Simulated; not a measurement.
# Bands by layer and vacuum level of monolayer SnF4, part 3 of 3

Aim: the bands that angle-resolved photoemission would see on monolayer SnF4, and the vacuum level.

DFT, r2SCAN, plane-wave PAW, default files, scalar-relativistic (the session's first sound run).

So far, gap on the k-mesh (eV): step 2 (the crystal that the slab is cut from) 2.95.

**6. Density and potential on the grid**

This step: DFT, r2SCAN, plane-wave PAW, default files, scalar-relativistic.

The density, the localisation function and the potential are written on the grid, to look at the bonding.

The input, input.yaml:

```yaml
crystal:
  lattice:
    - [4.8787672587, -0.0034736965, 0.0]
    - [0.0036779109, 4.8752673506, 0.0]
    - [0.0, 0.0, 17.4220801002]
  atoms:
    - { symbol: F, position: [0.3062635513, 0.6343313003, 0.5634568559] }
    - { symbol: F, position: [0.1813336647, 0.1343235658, 0.563455646] }
    - { symbol: F, position: [0.8062712699, 0.7583409297, 0.5634662061] }
    - { symbol: F, position: [0.6813490648, 0.2583468861, 0.5634587995] }
    - { symbol: Sn, position: [0.4938162264, 0.9463648392, 0.5002022848] }
    - { symbol: Sn, position: [0.9938199144, 0.4463700124, 0.5002013076] }
    - { symbol: F, position: [0.1813486047, 0.7583868958, 0.4369453325] }
    - { symbol: F, position: [0.3063087904, 0.2583910385, 0.4369458584] }
    - { symbol: F, position: [0.6813442172, 0.6344106004, 0.43693533] }
    - { symbol: F, position: [0.8062946912, 0.1344058948, 0.4369426712] }
kpoints:
  mp_grid: { grid: [6, 6, 1] }
scf:
  occupations: { method: fermi_dirac, width: 0.02 }
  n_extra_bands: 10
hamiltonian:
  xc: r2scan
  pseudopotentials: { kind: paw }
output:
  forces: true
  write_density: true
  write_potential: true
  elf: true
  volumetric_format: npy
```

Launch:

```sh
> dft run input.yaml --threads 4 --pin off --max-ram 8192MiB --backend cpu --events-out ev --progress --plain --runs-dir out
```

It took 24 s on 4 threads of Arm Neoverse V2, shared host; peak memory 1.5 GiB; 94 s of CPU time.

This step gave:

```yaml
free_energy: -18557.6157 eV
fermi_energy: -4.386 eV
gap_on_the_k_mesh: 4.508 eV
ionisation_potential_upper_face: 10.50 eV
upper_vacuum_level_less_the_lowest_empty_level_kohn_sham_affinity: 5.989 eV
ionisation_potential_lower_face: 10.50 eV
```

Valence density in the ca plane at fractional y = 0.134, with atoms of F within 0.2 Å of it. It is the smooth field of the valence electrons, not physical close to the nuclei.

Values in units of 1e0 e/Å³, 7 rows by 16 columns, each cell a mean:
```
0.0 0.0 0.0 0.0 0.0 0.0 1.4 2.2 0.1 0.1 0.0 0.0 0.0 0.0 0.0 0.0
0.0 0.0 0.0 0.0 0.0 0.0 2.7 4.2 0.5 0.6 0.0 0.0 0.0 0.0 0.0 0.0
0.0 0.0 0.0 0.0 0.0 0.0 0.3 0.5 0.7 0.8 0.0 0.0 0.0 0.0 0.0 0.0
0.0 0.0 0.0 0.0 0.0 0.0 0.1 0.4 0.4 0.1 0.0 0.0 0.0 0.0 0.0 0.0
0.0 0.0 0.0 0.0 0.0 0.0 0.6 1.0 0.6 0.7 0.0 0.0 0.0 0.0 0.0 0.0
0.0 0.0 0.0 0.0 0.0 0.0 0.3 0.5 2.8 4.9 0.0 0.0 0.0 0.0 0.0 0.0
0.0 0.0 0.0 0.0 0.0 0.0 0.1 0.1 0.8 1.3 0.0 0.0 0.0 0.0 0.0 0.0
```
Columns run along c (17.4 Å), rows up along a (4.9 Å). Atoms in or near the plane, at fractional coordinates: F at (0.56, 0.18), F at (0.44, 0.81).

Electrostatic potential energy in the ca plane at fractional y = 0.134, with atoms of F within 0.2 Å of it. With pseudopotentials it is smooth inside the atoms' cores, unlike the true potential.

Values in eV, 7 rows by 16 columns, each cell a mean:
```
  4   4   4   4   4   4  -5 -10  -1   3   4   4   4   4   4   4
  4   4   4   4   4   4  -9 -15  -4  -2   4   4   4   4   4   4
  4   4   4   4   4   4   1  -9 -12  -5   4   4   4   4   4   4
  4   4   4   4   4   4   1 -12 -15   0   4   4   4   4   4   4
  4   4   4   4   4   4  -2 -12  -9  -3   4   4   4   4   4   4
  4   4   4   4   4   4   2  -3 -12 -14   4   4   4   4   4   4
  4   4   4   4   4   4   3   0  -5  -5   4   4   4   4   4   4
```
Columns run along c (17.4 Å; values clipped at the 3rd and 97th percentile), rows up along a (4.9 Å). Atoms in or near the plane, at fractional coordinates: F at (0.56, 0.18), F at (0.44, 0.81).

ELF in the ca plane at fractional y = 0.134, with atoms of F within 0.2 Å of it. It is the smooth field of the valence electrons, not physical close to the nuclei.

Ten even steps from '0' (0.00) to '9' (0.83), each cell a mean:
```
00000000000000002689840000000000000000000000
00000000000000014897961123200000000000000000
00000000000000015997860488630000000000000000
00000000000000003699831599841000000000000000
00000000000000000134211478631000000000000000
00000000000000000001111133210000000000000000
00000000000000000255311111000000000000000000
00000000000000002689721366420000000000000000
00000000000000002699821799962000000000000000
00000000000000001467513977973000000000000000
00000000000000000011102899962000000000000000
00000000000000000012101477520000000000000000
```
Columns run along c (17.4 Å), rows up along a (4.9 Å). Atoms in or near the plane, at fractional coordinates: F at (0.56, 0.18), F at (0.44, 0.81).

**7. Maps in the surface zone**

Analysers record intensity over the zone at fixed energy, so the same weights are taken on a square grid of wave vectors.

Edit input.yaml of step 6 so:

```diff
@@ -26,5 +26,20 @@
   forces: true
-  write_density: true
   write_potential: true
-  elf: true
-  volumetric_format: npy
+  volumetric_format: []
+  eigenstates:
+    kpoints:
+      - [0.4009843, 0.4005356, 0.0]
+      - [0.4759146, 0.4005921, 0.0]
+      - [-0.4491551, 0.4006486, 0.0]
+      - [-0.3742248, 0.4007051, 0.0]
+      - [-0.2992944, 0.4007616, 0.0]
+      - [-0.2243641, 0.4008181, 0.0]
+      # [... 137 more points ...]
+      - [-0.0749303, -5.65e-05, 0.0]
+      - [0.0, 0.0, 0.0]
+    e_range: [-3.0, 1.5]
+    unfold:
+      supercell_matrix: [[1, 0, 0], [0, 1, 0], [0, 0, 1]]
+      layers:
+        axis: 3
+        edges: [0.207347, 0.408243, 0.465762, 0.53464, 0.592165, 0.79306]
```

Elapsed: 2.6 min, on 4 threads; peak memory 2.7 GiB.

A(k, E = -0.30 eV), top over kx and ky. Zero: valence-band maximum; centre [0, 0, 0]; axes [1, 0, 0], [0, 1, 0].

Ten even steps from '0' (0.194 eV⁻¹) to '9' (0.517 eV⁻¹):
```
99998532223579999
98898532223589889
98898532223589889
99997533333579999
88876544444567888
55555445554455555
33334431113443333
32234510001543223
22234510001543222
32234510001543223
33334431113443333
55555445554455555
88876544444567888
99997533333579999
98898532223589889
98898532223589889
99997532223589999
```
Columns: kx (Å⁻¹) from -0.772 to 0.772; rows upwards: ky (Å⁻¹) from -0.772 to 0.772.

Levels are drawn here with a half width of 0.1 eV, so heights of A(k,E) don't compare between steps with other widths.

In the map at -0.30 eV the intensity peaks 1.09 Å⁻¹ from the map's centre (the map runs past the first zone), and 100 % of the points pass 30 % of that peak; the grid step of 0.10 Å⁻¹ is coarse against sharp contours.

**8. Spin texture**

This step: DFT, r2SCAN, plane-wave PAW, default files, with spin-orbit coupling.

Spinor states on a small grid round the zone centre. With an inversion centre and no moments every level is a pair of opposite spins, so no net spin is expected.

The input, input.yaml:

```yaml
crystal:
  lattice:
    - [4.8787672587, -0.0034736965, 0.0]
    - [0.0036779109, 4.8752673506, 0.0]
    - [0.0, 0.0, 17.4220801002]
  atoms:
    - { symbol: F, position: [0.3062635513, 0.6343313003, 0.5634568559] }
    - { symbol: F, position: [0.1813336647, 0.1343235658, 0.563455646] }
    - { symbol: F, position: [0.8062712699, 0.7583409297, 0.5634662061] }
    - { symbol: F, position: [0.6813490648, 0.2583468861, 0.5634587995] }
    - { symbol: Sn, position: [0.4938162264, 0.9463648392, 0.5002022848] }
    - { symbol: Sn, position: [0.9938199144, 0.4463700124, 0.5002013076] }
    - { symbol: F, position: [0.1813486047, 0.7583868958, 0.4369453325] }
    - { symbol: F, position: [0.3063087904, 0.2583910385, 0.4369458584] }
    - { symbol: F, position: [0.6813442172, 0.6344106004, 0.43693533] }
    - { symbol: F, position: [0.8062946912, 0.1344058948, 0.4369426712] }
kpoints:
  mp_grid: { grid: [6, 6, 1] }
  band_path:
    path:
      - [-0.1163891, -0.1164762, 0.0]
      - [-0.0872711, -0.1164543, 0.0]
      - [-0.0581531, -0.1164323, 0.0]
      - [-0.0290351, -0.1164104, 0.0]
      - [8.29e-05, -0.1163884, 0.0]
      - [0.0292009, -0.1163665, 0.0]
      # [... 73 more points ...]
      - [0.0872711, 0.1164543, 0.0]
      - [0.1163891, 0.1164762, 0.0]
    npoints: 1
scf:
  occupations: { method: fermi_dirac, width: 0.02 }
  n_extra_bands: 20
hamiltonian:
  xc: r2scan
  pseudopotentials: { kind: paw_fr }
output:
  forces: true
  write_potential: true
  volumetric_format: []
  fatbands: true
magnetization:
  noncollinear: true
  spin_orbit: true
```

Wall time 10 min (4 threads); peak memory 5.8 GiB.

This step gave:

```yaml
free_energy: -18536.8090 eV
fermi_energy: -4.381 eV
gap_on_the_k_mesh: 4.496 eV
ionisation_potential_upper_face: 10.48 eV
upper_vacuum_level_less_the_lowest_empty_level_kohn_sham_affinity: 5.983 eV
ionisation_potential_lower_face: 10.48 eV
```

The spin that the program lists for each member of a degenerate pair is arbitrary, and the pair's sum vanishes, so no texture is drawn.

**9. Results**

* ionisation potential: 10.50 eV
* electron affinity (Kohn–Sham): 5.99 eV

In words: The valence top of monolayer SnF4 lies 10.50 eV below the vacuum and the lowest empty level 5.99 eV without spin–orbit coupling (10.48 and 5.98 eV with it). The gap on the path is direct at Γ. The scalar-relativistic gap is 1.56 eV wider than in the crystal as given, the usual direction, since the bands that disperse along the stacking narrow in few sheets; relaxation of the sheet may add to it. At 21.2 eV the valence spectrum has its highest listed peaks within 10.8 eV at 0.3 eV (F 2p), 1.3 eV (F 2p), 2.1 eV (F 2p) and 3.3 eV (F 2p). At 1486.7 eV the valence spectrum has its highest listed peaks within 13 eV at 0.3 eV (F 2p), 1.3 eV (F 2p), 2.1 eV (F 2p), 3.3 eV (mixed, F 2p leading) and 5.3 eV (mixed, Sn 5s leading), and the deeper Sn 4d line at 19.2 eV is higher still (without the spin–orbit splitting that a measurement shows). The shell named is the one with most of the intensity, cross sections included, not always the one with most states there. In the main run, from 1486.7 eV towards hard X-rays the F 2s share grows by 15 points, as its cross section falls more slowly with photon energy than those of the shells it gains on. With spin-orbit coupling on, the ionisation potential stays within 0.02 eV. The structure comes from a computed Materials Project entry, not from a measurement. Semilocal functionals put filled localised shells such as Sn 4d too near the top of the filled states. The affinity uses the Kohn–Sham gap, which is too small, so the true affinity is lower and the true ionisation potential usually higher.

[Logs are printed without paths, hosts, clocks, repeated set-up lines and the standing remarks that a program may print on its own settings, such as how far it seeks lower states.]

[Hosts, paths, dates, database ids (printed as entryN), source tags and the programs' standing remarks are cut or masked in the printed files.]

[Maps of the electrostatic potential energy from the program leave out the sawtooth potential of an applied field or a dipole correction, so their vacuum need not be flat; work functions include it.]
